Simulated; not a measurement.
# Preparing P4Ru (P2_1/c) as a host crystal

Before any defect goes in: P4Ru (P2_1/c) at rest, and how it screens a charge.

Program: an electronic-structure code. Level of theory: plane-wave PAW DFT, PBEsol; relaxation of the host's cell and atoms, in the first sound run; inputs show where later runs differ. Results are calculated unless marked as measured.

### 1. The starting structure

Symmetry: P2_1/c, No. 14, monoclinic system. The conventional cell has a = 4.693 Å, b = 4.686 Å, c = 7.122 Å, α = 90.00°, β = 99.48°, γ = 90.00°. Nearest to P lie 2 P at 2.17 to 2.19 Å and 2 Ru at 2.37 to 2.38 Å. Nearest to P lie 3 P at 2.17 to 2.30 Å and 1 Ru at 2.43 Å. Nearest to Ru lie 6 P at 2.37 to 2.43 Å. Farther neighbours are not listed.

### 2. Host cell relaxation

Cell and atoms are relaxed together, until forces and stress fall under their thresholds.

Input file cell/input.yaml:

```yaml
crystal:
  lattice:
    - [4.6930496, 0.0, 0.0]
    - [0.0, 4.6857563, 0.0]
    - [-1.1727819, 0.0, 7.0244847]
  atoms:
    - { symbol: P, position: [0.78407974, 0.8091938, 0.25155814] }
    - { symbol: P, position: [0.21592026, 0.3091938, 0.24844186] }
    - { symbol: P, position: [0.21592026, 0.1908062, 0.74844186] }
    - { symbol: P, position: [0.78407974, 0.6908062, 0.75155814] }
    - { symbol: P, position: [0.62004502, 0.35115539, 0.91094325] }
    - { symbol: P, position: [0.37995498, 0.85115539, 0.58905675] }
    - { symbol: P, position: [0.37995498, 0.64884461, 0.08905675] }
    - { symbol: P, position: [0.62004502, 0.14884461, 0.41094325] }
    - { symbol: Ru, position: [0.0, 0.5, 0.5] }
    - { symbol: Ru, position: [0.0, 0.0, 0.0] }
basis:
  ecutwfc: 420
  xc_grid: 2
hamiltonian:
  xc: pbesol
kpoints:
  mp_grid: { grid: [6, 6, 4] }
scf:
  occupations: { method: fixed }
  max_iter: 100
relax:
  f_tol: 0.005
  max_steps: 60
  cell: {}
output:
  forces: true
  stress: true
checkpoint:
  write: "../cell.run"
  compress: false
  write_wavefunctions: false
  write_every: 100000
```

Command:

```
> dft run input.yaml --threads 2 --pin off --max-ram 3768MiB --backend cpu --events-out ev --progress --plain --runs-dir out
```

Numbers of over 12 decimals in the logs are rounded to 6 here.

What it wrote:

```text
[... repeated set-up lines and file paths are left out, and long positions are rounded to six places ...]
Engine: dft, aarch64-unknown-linux-gnu
Pseudopotentials: kind: paw
Pseudopotential: P, paw, valence charge 5, recommended cutoff 420 eV (normal), P.paw
Pseudopotential: Ru, paw, valence charge 16, recommended cutoff 420 eV (normal), Ru.paw
Functional definition: PBEsol
  exchange = pbesol_x
  correlation = pbesol_c
Crystal: 10 atoms, lattice volume = 154.472 Å³
Basis set: ecut = 420 eV, 3019 PW (Γ), exchange–correlation on 64×64×96 points (8 copies of the dense FFT grid, shifted against one another)
Bands: 46, of which v1, the nominal top of the filled ones, is band 36 counted from 1 (35 counted from 0)
Symmetry: 4 space group operations
Space group: P21/c (ITA 14), of the structure as read, at distance tolerance 5.4e-5 Å
k-points: 56 of 144
Non-local potential: P, projectors of the file, l = 0: 2, l = 1: 2, l = 2: 2
Non-local potential: Ru, projectors of the file, l = 0: 3, l = 1: 2, l = 2: 2, l = 3: 1
PAW form: soft (Blöchl's): semilocal exchange-correlation on the pseudo side does not see the compensation charge
PAW frozen core: P, regenerated for the run's functional, and the local potential with it (the file was generated under x = pbe(κ = 0.804, μ = 0.219515), c = pbe(β = 0.066725))
PAW frozen core: Ru, regenerated for the run's functional, and the local potential with it (the file was generated under x = pbe(κ = 0.804, μ = 0.219515), c = pbe(β = 0.066725))
PAW one-centre angular grid: P, 110 points (default); XC on 64 Gauss nodes
PAW one-centre angular grid: Ru, 590 points (default); XC on 64 Gauss nodes
Initial density: superposition of atomic densities (neutral atoms: chi_scale 0, normalization atom), corrected by the library's trained network
Initial wavefunctions: pseudopotential atomic-orbital guess
Functional: x = pbesol(κ = 0.804, μ = 0.123457), c = pbesol(β = 0.046)
SCF iter   1: F=—  HF=-17558.389351 eV  |F-HF|=—  |Δ(HF+E_count)|=         —  Δρ=6.22e-3  dr2=3.16e-2  ethr=1.77e-3  ⟨swp⟩=5.7  Hψ=10511  notcnv=0  defer=435
preconditioner: auto → Resta (q_TF=auto, 2.402 Å⁻¹)  ε∞=8.1  [insulator: Δε(μ)=0.756 eV  Ē_g=8.370 eV  n_scr=34 (ndim 8)  ℏωp=22.4 eV  f_vac=0.000  ε∞_Penn≈8.1]
SCF iter   2: F=—  HF=-17558.384724 eV  |F-HF|=—  |Δ(HF+E_count)|=   4.63e-3  Δρ=3.46e-3  dr2=1.15e-2  ethr=4.39e-5  ⟨swp⟩=2.4  Hψ=4278  notcnv=0  defer=448
SCF iter   3: F=—  HF=-17558.383592 eV  |F-HF|=—  |Δ(HF+E_count)|=   1.13e-3  Δρ=1.95e-3  dr2=8.96e-3  ethr=1.59e-5  ⟨swp⟩=3.7  Hψ=4454  notcnv=0  defer=392
automatic band count: iteration 3 solves 45 bands in place of 46: the levels show a gap, and the empty bands left out lie too high to hold charge; the band table lists the bands solved (type scf.n_extra_bands for more)
SCF iter   4: F=—  HF=-17558.382357 eV  |F-HF|=—  |Δ(HF+E_count)|=   1.24e-3  Δρ=3.21e-4  dr2=1.67e-4  ethr=1.24e-5  ⟨swp⟩=2.0  Hψ=3164  notcnv=0  defer=392
SCF iter   5: F=—  HF=-17558.382353 eV  |F-HF|=—  |Δ(HF+E_count)|=   4.38e-6  Δρ=8.32e-5  dr2=1.48e-5  ethr=2.32e-7  ⟨swp⟩=2.2  Hψ=3631  notcnv=0  defer=388
SCF iter   6: F=—  HF=-17558.382429 eV  |F-HF|=—  |Δ(HF+E_count)|=   7.62e-5  Δρ=3.36e-5  dr2=2.95e-6  ethr=2.05e-8  ⟨swp⟩=2.3  Hψ=4110  notcnv=0  defer=387
SCF iter   7: F=—  HF=-17558.382428 eV  |F-HF|=—  |Δ(HF+E_count)|=   2.59e-7  Δρ=7.80e-6  dr2=1.66e-7  ethr=4.10e-9  ⟨swp⟩=2.3  Hψ=3031  notcnv=0  defer=387
SCF iter   8: F=-17558.382428 eV  HF=-17558.382428 eV  |F-HF|=5.66e-9  |Δ(HF+E_count)|=   2.10e-8  Δρ=1.75e-6  dr2=7.04e-9  ethr=1.39e-10  ⟨swp⟩=4.4  Hψ=8051  notcnv=0
SCF 1 converged in 8 iterations: F = -17558.382428 eV  dr2 = 7.04e-9
  greatest PAW one-centre occupation: 0.999 electrons in one spin orbital (limit 2), on the Ru atom at site 9 (counted from 0), in its partial waves of l = 0
relax step   1: F+E_penalty+E_count = -17558.38242841 eV  Δ(F+E_penalty+E_count) = +0.000e0 eV  max|allowed force component| = 3.952e-1 eV/Å  Δτ_max = 0.0000 Å  P = -2.393 GPa  Ω = 154.472 Å³  (8 SCF iters, dr2 threshold 1.00e-7 eV, accepted)
[... the SCF cycles and remarks between the steps are left out from here to the last step ...]
relax step   2: F+E_penalty+E_count = -17558.43140114 eV  Δ(F+E_penalty+E_count) = -4.897e-2 eV  max|allowed force component| = 4.922e-2 eV/Å  Δτ_max = 0.0216 Å  P = +0.789 GPa  Ω = 151.091 Å³  energy of the carried Pulay correction = +9.078e-4 eV  (5 SCF iters, dr2 threshold 1.00e-6 eV, accepted)
relax step   3: F+E_penalty+E_count = -17558.43352424 eV  Δ(F+E_penalty+E_count) = -2.123e-3 eV  max|allowed force component| = 3.249e-2 eV/Å  Δτ_max = 0.0076 Å  P = +0.176 GPa  Ω = 151.635 Å³  energy of the carried Pulay correction = +7.605e-4 eV  (5 SCF iters, dr2 threshold 1.00e-6 eV, accepted)
relax step   4: F+E_penalty+E_count = -17558.43410572 eV  Δ(F+E_penalty+E_count) = -5.815e-4 eV  max|allowed force component| = 1.246e-2 eV/Å  Δτ_max = 0.0024 Å  P = +0.003 GPa  Ω = 151.789 Å³  energy of the carried Pulay correction = +7.188e-4 eV  (4 SCF iters, dr2 threshold 6.89e-7 eV, accepted)
relax step   5: F+E_penalty+E_count = -17558.43413491 eV  Δ(F+E_penalty+E_count) = -2.919e-5 eV  max|allowed force component| = 3.851e-3 eV/Å  Δτ_max = 0.0006 Å  P = +0.002 GPa  Ω = 151.786 Å³  energy of the carried Pulay correction = +7.197e-4 eV  (5 SCF iters, dr2 threshold 9.71e-9 eV, accepted)
Initial wavefunctions: pseudopotential atomic-orbital guess (no wavefunctions were taken with the density)
iter 1 solved again at ethr=2.31e-6 eV; its pass at ethr=3.10e-3 eV (dr2=1.67e-3 eV) is discarded
SCF iter   1: F=—  HF=-17558.433411 eV  |F-HF|=—  |Δ(HF+E_count)|=         —  Δρ=2.44e-5  dr2=1.23e-7  ethr=2.31e-6  ⟨swp⟩=3.0  Hψ=15950  notcnv=0  defer=448
eigensolver tolerance schedule: the retry pair's looser diagonalisation over-reported the residual by 13525.57 of it (diagonalisation noise at an unbounded share of the residual, at the tolerance the schedule requests for it); [...]
SCF iter   2: F=—  HF=-17558.433485 eV  |F-HF|=—  |Δ(HF+E_count)|=   7.44e-5  Δρ=1.20e-5  dr2=3.64e-8  ethr=1.71e-10  ⟨swp⟩=3.9  Hψ=6574  notcnv=0  defer=446
SCF iter   3: F=—  HF=-17558.433485 eV  |F-HF|=—  |Δ(HF+E_count)|=   3.91e-8  Δρ=4.69e-6  dr2=1.31e-8  ethr=5.05e-11  ⟨swp⟩=2.0  Hψ=3304  notcnv=0  defer=446
SCF iter   4: F=—  HF=-17558.433485 eV  |F-HF|=—  |Δ(HF+E_count)|=   4.61e-9  Δρ=6.34e-7  dr2=2.05e-10  ethr=1.83e-11  ⟨swp⟩=2.3  Hψ=3697  notcnv=0  defer=446
SCF iter   5: F=-17558.433485 eV  HF=-17558.433485 eV  |F-HF|=7.28e-12  |Δ(HF+E_count)|=  7.28e-11  Δρ=1.24e-7  dr2=2.11e-11  ethr=1.00e-12  ⟨swp⟩=5.0  Hψ=8716  notcnv=0
SCF 6 converged in 5 iterations: F = -17558.433485 eV  dr2 = 2.11e-11
relax step   6: F+E_penalty+E_count = -17558.43348530 eV  Δ(F+E_penalty+E_count) = +6.496e-4 eV  max|allowed force component| = 3.856e-3 eV/Å  Δτ_max = 0.0000 Å  P = -0.002 GPa  Ω = 151.786 Å³  stress off target by 8.20e-3 GPa  SCF on the basis re-selected at this cell (its energy is not comparable with the rows above)  (5 SCF iters)
basis re-selected at this cell: Δ(F+E_penalty+E_count) = +6.496e-4 eV, ΔP = -0.004 GPa vs the last step (what re-selecting the basis moved, of the pressure what is left beyond the Pulay correction that the steps carried, after the strain that the cell walked [...]
SCF converged after 5 iterations
Free energy (F): -17558.433485 eV
Harris-Foulkes:  -17558.433485 eV  (|F-HF|=7.28e-12)
Internal energy: -17558.433485 eV  (E = F + TS)
E sigma→0 (E₀):  -17558.433485 eV
Fermi energy:    11.945297 eV
--- Per-component energies (eV) ---
  E_band       = -247.763369
  E_kinetic    = 1611.134369
  E_local      = -4817.037755  (includes V_loc(G=0)·N_el)
  E_nonlocal   = 958.898904
  E_hartree    = 1740.891862
  E_xc         = -876.812909
  E_vxc        = -976.004375  (∫ρ·V_xc dr)
  E_paw        = -11232.293760  (= ΣΔE_a)
  E_vpaw       = -506.537736  (= ΣTr[D̂ρ^β])
  E_aug_tail   = -0.000368  (compensation charges beyond the density's cutoff)
  E_ewald      = -4944.089190
  E_core_change = 0.875361  (= ΣΔE_core)
  E_smearing   = -0.000000  (= −TS)
  E_closure    = 0.000000  (closes the sum)
  Σ components = -17558.433485   (vs F -17558.433485, Δ=0.00e0)
--- Forces (eV/Å), atoms counted from 1 ---
  atom   1  P     -0.00123703    -0.00083004    -0.00060210
  atom   2  P      0.00123703    -0.00083004     0.00060210
  atom   3  P      0.00123703     0.00083004     0.00060210
  atom   4  P     -0.00123703     0.00083004    -0.00060210
  atom   5  P      0.00344774    -0.00385620    -0.00214371
  atom   6  P     -0.00344774    -0.00385620     0.00214371
  atom   7  P     -0.00344774     0.00385620     0.00214371
  atom   8  P      0.00344774     0.00385620    -0.00214371
  atom   9  Ru     0.00000000     0.00000000     0.00000000
  atom  10  Ru     0.00000000    -0.00000000    -0.00000000
  max |Σ_I F_I| component: 5.52e-30 eV/Å
--- Stress (GPa, compression-positive) ---
       -0.004600       0.000000      -0.005195
        0.000000      -0.000740       0.000000
       -0.005195       0.000000      -0.000693
  P = ⅓ Tr σ = -0.0020 GPa (-0.020 kbar)
--- Relaxed structure (5 steps of the walk, 5 accepted, 1 SCFs on fresh bases) ---
  F+E_penalty+E_count = -17558.43348530 eV   max|allowed force component| = 3.856e-3 eV/Å   (the final SCF, on the basis selected at the relaxed cell)
  cell:  # Å, volume = 151.7856 Å³
    - [4.662347, 3.0882101024985297e-18, 0.00184067]
    - [3.0834108259810693e-18, 4.657983, 6.166821651962138e-18]
    - [-1.162354, 8.473034744649887e-18, 6.988751]
  atoms:
    - { symbol: P, position: [0.787675, 0.808472, 0.251860] }
    - { symbol: P, position: [0.212325, 0.308472, 0.248140] }
    - { symbol: P, position: [0.212325, 0.191528, 0.748140] }
    - { symbol: P, position: [0.787675, 0.691528, 0.751860] }
    - { symbol: P, position: [0.622176, 0.347903, 0.912353] }
    - { symbol: P, position: [0.377824, 0.847903, 0.587647] }
    - { symbol: P, position: [0.377824, 0.652097, 0.087647] }
    - { symbol: P, position: [0.622176, 0.152097, 0.412353] }
    - { symbol: Ru, position: [0.0, 0.5, 0.5] }
    - { symbol: Ru, position: [1.8554156287971685e-19, 0, 0] }
```

Wall time 60 s (2 threads of Arm Neoverse V2, shared host); peak memory 0.6 GiB.

Step by step:

| step | energy less that of the first step (eV) | largest force component (eV/Å) | pressure (GPa) | volume (Å³) |
| --- | --- | --- | --- | --- |
| 1 | 0.0000 | 0.3952 | -2.39 | 154.47 |
| 2 | -0.0490 | 0.0492 | 0.79 | 151.09 |
| 3 | -0.0511 | 0.0325 | 0.18 | 151.63 |
| 4 | -0.0517 | 0.0125 | 0.00 | 151.79 |
| 5 | -0.0517 | 0.0039 | 0.00 | 151.79 |
| 6* | -0.0511 | 0.0039 | 0.00 | 151.79 |

Relaxation steps marked * repeat the geometry before them on a plane-wave basis chosen anew for their cell, so energy and pressure can jump there.

Forces are held to the 4 operations that the run works with; a distortion that breaks them can't arise in this run.

| cell as run | before | after | change |
| --- | --- | --- | --- |
| a (Å) | 4.693 | 4.662 | -0.7 % |
| b (Å) | 4.686 | 4.658 | -0.6 % |
| c (Å) | 7.122 | 7.085 | -0.5 % |
| β (°) | 99.48 | 99.42 | -0.1 % |
| volume (Å³/atom) | 15.45 | 15.18 | -1.7 % |

The atoms that moved most (Å, as changes of fractional coordinates times the final cell):

| atom | dx | dy | dz | length |
| --- | --- | --- | --- | --- |
| P8 | 0.008 | 0.015 | 0.010 | 0.020 |
| P7 | -0.008 | 0.015 | -0.010 | 0.020 |
| P6 | -0.008 | -0.015 | -0.010 | 0.020 |
| P5 | 0.008 | -0.015 | 0.010 | 0.020 |
| P2 | -0.016 | -0.003 | -0.002 | 0.017 |
| P3 | -0.016 | 0.003 | -0.002 | 0.017 |
| P4 | 0.016 | 0.003 | 0.002 | 0.017 |
| P1 | 0.016 | -0.003 | 0.002 | 0.017 |

Numbers from this step:

- pressure: -0.002011 GPa

The relaxation ends with a largest force component of 0.0039 eV/Å and a pressure of 0.00 GPa.

(Part 1 of 2 ends here.)

[Logs are printed without paths, hosts, clocks, repeated set-up lines and the standing remarks that a program may print on its own settings, such as how far it seeks lower states.]

[Hosts, paths, dates, database ids (printed as entryN), source tags and the programs' standing remarks are cut or masked in the printed files.]

[Runs of the host that timed out are not shown.]

[For some hosts the program warned that the k-mesh of the response run may be too coarse for force constants and the static dielectric constant; such warnings are not always shown.]

[The program warned that the k-mesh of a response run behind this text may be too coarse: force constants, and the static dielectric constant and all else formed from them, are not shown converged.]
